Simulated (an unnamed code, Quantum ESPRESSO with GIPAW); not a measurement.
# 127I and 9Be NMR of BeI2, calculated, part 2 of 2

Aim: the magnetic shielding tensor of every site in BeI2 and the field gradients at its nuclei.

Quantum ESPRESSO with GIPAW; PBE.

So far. Step 3 (Shieldings): In this run the largest span among the lighter atoms is that of Be (site symmetry 222), with principal values 82.22, 87.67 and 87.69 ppm.

### Step 4. Quadrupolar couplings

Level of this step: DFT, PBE, plane-wave PAW, default files, scalar-relativistic, field gradients (unnamed code).

127I and 9Be have a quadrupole moment, which couples to the field gradient and broadens the lines. The gradient is a property of the ground-state density and needs no response; it is taken from a second code that counts the whole PAW charge. C_Q = eQV_zz/h, with Q = -0.68822 barn for 127I, 0.05288 barn for 9Be.

This step: DFT, PBE, plane-wave PAW, default files (PAW set soft_2), scalar-relativistic, field gradients (unnamed code), on the same atoms.

input.yaml

```yaml
crystal:
  lattice:
    - [-3.0125, 5.658, 3.0175]
    - [3.0125, -5.658, 3.0175]
    - [3.0125, 5.658, -3.0175]
  atoms:
    - { symbol: I, position: [0.6178689918, 0.2787821197, 0.8966511114] }
    - { symbol: I, position: [0.3821310082, 0.7212178803, 0.1033488886] }
    - { symbol: I, position: [0.8821310082, 0.7787821197, 0.6609131279] }
    - { symbol: I, position: [0.1178689918, 0.2212178803, 0.3390868721] }
    - { symbol: Be, position: [0.75, 0.75, 0.0] }
    - { symbol: Be, position: [0.25, 0.25, 0.0] }
kpoints:
  mp_grid: { grid: [5, 5, 5] }
scf:
  occupations: { method: fixed }
hamiltonian:
  xc: pbe
output:
  forces: false
  stress: false
  efg: { quadrupole_moments_barn: { I: -0.68822, Be: 0.05288 } }
```

Run with:

```sh
> dft run input.yaml --threads 2 --pin off --max-ram 4096MiB --backend cpu --events-out ev --progress --plain --runs-dir out
```

The program printed:

```text
[... set-up, SCF cycles and energies left out ...]
--- PAW observables at the nuclei: V_zz in 10²¹ V/m², potentials from the cell's mean, atoms counted from 1 ---
  atom   1  I  V_zz =   -37.078174   η = 0.0818   by run symmetry: allowed   C_q = +617.0211 MHz
  atom   2  I  V_zz =   -37.078174   η = 0.0818   by run symmetry: allowed   C_q = +617.0211 MHz
  atom   3  I  V_zz =   -37.078174   η = 0.0818   by run symmetry: allowed   C_q = +617.0211 MHz
  atom   4  I  V_zz =   -37.078174   η = 0.0818   by run symmetry: allowed   C_q = +617.0211 MHz
  atom   5  Be V_zz =    +0.028334   η = 0.1450   by run symmetry: allowed   C_q = +0.0362 MHz
  atom   6  Be V_zz =    +0.028334   η = 0.1450   by run symmetry: allowed   C_q = +0.0362 MHz
[the lines on potentials at the nuclei are left out]
```

Elapsed: 5 s, on 2 threads of Arm Neoverse V1, shared host; peak memory 0.53 GiB.

The same from gipaw.x, job efg, which warns that it leaves out the neighbours' augmentation charge. V_zz in 10²¹ V/m²:

| site | unnamed code | gipaw.x | η_Q, first | η_Q, second |
| --- | --- | --- | --- | --- |
| I | -37.078 | -36.520 | 0.08 | 0.08 |
| Be | 0.028 | -0.025 | 0.14 | 0.20 |

Gradients over 0.05 agree within 2 %.

The coupling of 127I on I (spin 5/2, C_Q 617.02 MHz) is strong: ν_Q = 3C_Q/[2I(2I−1)] reaches 115 % of the Zeeman splitting at 9.4 T. Second-order theory fails there; such lines are recorded static at high field, or by NQR.

### Step 5. NMR parameters by site

Covalently bonded atoms count as neighbours within 1.18 times the sum of their radii. Otherwise a cation's neighbours lie within 1.2 times its shortest bond (1.3 for large cations, each anion's radius taken off where they differ), and an anion's are the cations that count it.

| site | atom no. | atoms in cell | surroundings | bonds (Å) | σ_iso (ppm) | C_Q (MHz) | η_Q |
| --- | --- | --- | --- | --- | --- | --- | --- |
| I | 1 | 4 | bound to Be2 | 2.415 | 4190 | 617.0 | 0.08 |
| Be | 5 | 2 | BeI4 | 2.415 | 85.86 | 0.04 | 0.14 |

### Step 6. Result

Each row names what was changed: the structure as given shows what the relaxation did.

Changes of σ_iso (ppm) against the run above (PBE, cutoffs 55 and 330 Ry, mesh 5×5×5).

| run | f-sum miss | I | Be |
| --- | --- | --- | --- |
| structure as given | 3.0e-4 | -1.2 | -0.04 |

### Step 7. A run with a fault

One more run, with a slip of the kind that is easily made.

scf.in

```
&control
  calculation = 'scf'
  prefix = 'x'
  outdir = './tmp/'
  pseudo_dir = './'
/
&system
  ibrav = 0
  nat = 6
  ntyp = 2
  ecutwfc = 55
  ecutrho = 330
  nbnd = 16
/
&electrons
  conv_thr = 1.0d-10
  mixing_beta = 0.7
  electron_maxstep = 100
/
ATOMIC_SPECIES
  I 126.904 I.pbe-n-kjpaw_psl.1.0.0-gipaw.UPF
  Be 9.012 Be.pbe-n-kjpaw_psl.1.0.0-gipaw.UPF
CELL_PARAMETERS angstrom
  -3.01250000 5.65800000 3.01750000
  3.01250000 -5.65800000 3.01750000
  3.01250000 5.65800000 -3.01750000
ATOMIC_POSITIONS crystal
  I 0.61786899 0.27878212 0.89665111
  I 0.38213101 0.72121788 0.10334889
  I 0.88213101 0.77878212 0.66091313
  I 0.11786899 0.22121788 0.33908687
  Be 0.75000000 0.75000000 0.00000000
  Be 0.25000000 0.25000000 0.00000000
K_POINTS automatic
  1 1 1 0 0 0
```

Run with:

```sh
> mpirun -np 2 pw.x -in scf.in > scf.out
```

This SCF reached its threshold; then the response:

nmr.in

```
&inputgipaw
  job = 'nmr'
  prefix = 'x'
  tmp_dir = './tmp/'
  restart_mode = 'from_scratch'
  verbosity = 'low'
  q_gipaw = 0.01
  spline_ps = .true.
  conv_threshold = 1.0d-14
  use_nmr_macroscopic_shape = .true.
  pawproj(1) = .true.
  pawproj(2) = .true.
/
```

Run with:

```sh
> mpirun -np 2 gipaw.x -in nmr.in > nmr.out
```

The program printed:

```text
[banner, memory and clock lines left out]
[a note of our patched build left out]

     Parallelizing q-star over 1 images

     IMPORTANT: XC functional enforced from input :
     Exchange-correlation= PBE
                           (   1   4   3   4   0   0   0)
     Any further DFT definition will be discarded
     Please, verify this is what you really want

     In I.pbe-n-kjpaw_psl.1.0.0-gipaw.UPF the largest augmentation function (projectors 1 and 4, L = 1) is 6.9 times
     as large as its charge; the limit is 4.5
     Functions over the limit replaced by smooth ones with the moment of the charge, as in the saved run: 1

     In Be.pbe-n-kjpaw_psl.1.0.0-gipaw.UPF the largest augmentation function (projectors 2 and 4, L = 1) is 6.4 times
     as large as its charge; the limit is 4.5
     Functions over the limit replaced by smooth ones with the moment of the charge, as in the saved run: 1
[...]
alpha_pv=     24.6537 eV

     spline_ps is .false., expect some extrapolation errors

     q-space interpolation up to    66.00 Rydberg

     GIPAW job: nmr
[...]
Atom  4  I   pos: (  0.188128  0.188265  0.000000)  para_lq sigma:         761.47
[...]
Atom  5  Be  pos: (  0.000000 -0.000000  0.638874)  para_lq sigma:          -1.96
[...]
Atom  6  Be  pos: (  0.000000  0.000000  0.212958)  para_lq sigma:          -1.96
[...]
Total NMR chemical shifts in ppm: ---------------------------------------
     (adopting the Simpson convention for anisotropy and asymmetry)-----------

     Atom  1  I   pos: (  0.237082  0.986884  0.000000)  Total sigma:       -1814.63
[...]
I       1    anisotropy:   1307.50    eta:    0.7284
[...]
Atom  2  I   pos: (  0.188128 -0.188265  0.425916)  Total sigma:       -1814.63
[...]
Atom  3  I   pos: (  0.237082  0.610354  0.425916)  Total sigma:       -1814.63
[...]
Atom  4  I   pos: (  0.188128  0.188265  0.000000)  Total sigma:       -1814.63
[...]
Atom  5  Be  pos: (  0.000000 -0.000000  0.638874)  Total sigma:         123.91
[...]
Be      5    anisotropy:     21.79    eta:    0.0679
[...]
Atom  6  Be  pos: (  0.000000  0.000000  0.212958)  Total sigma:         123.91
[...]
```

The run ends without an error, but the fault (Gamma alone for a small cell) moves σ_iso of I by -6036.6 ppm (both without the shape term); the f-sum rule is missed by 3.5 electrons. Its numbers are not to be used. The induced current is an integral over the zone, which one k-point of a small cell samples far too coarsely.

### Step 8. Summary of results

| Property | Result |
| --- | --- |
| 127I shielding without shape term | 4190 ppm |
| 127I size of C_Q | 617.02 MHz |
| 9Be shielding without shape term | 85.86 ppm |
| 9Be size of C_Q | 0.04 MHz |

What this shows: 127I has one site (bound to Be2), with isotropic shielding 4190 ppm (shape term left out) and C_Q 617.02 MHz. A shift needs a reference, δ = σ_ref − σ, fixed on measured compounds; for 127I of this kind at this level too few were at hand, or they scattered too widely about a line, so none is given. A finer mesh and a higher cutoff were not carried through on these files. Spin-orbit coupling is missing, which matters for I; it can also move field gradients at such atoms, by some per cent and up to a factor of two. The scalar-relativistic files are used with non-relativistic response operators, which weighs most on the heavy atoms' own shieldings. This build of gipaw.x prints that it is not audited and that its numbers are no references by themselves. It also reports spline_ps as false although the input sets it; why was not traced. Without spin-orbit coupling, gradients at and beside the heavy atoms are unsure.

[Banner, clock, file and message-heading lines were taken out of the pw.x and gipaw.x logs.]

[Logs are printed without paths, hosts, clocks, repeated set-up lines and the standing remarks that a program may print on its own settings, such as how far it seeks lower states.]

[Hosts, paths, dates, database ids (printed as entryN), source tags and the programs' standing remarks are cut or masked in the printed files.]

[Where no reference line passes its bar on scatter, no shift is given, so a measured shift of this compound may stand uncompared.]

[This study's Quantum ESPRESSO runs used a patched development version (8.0dev).]
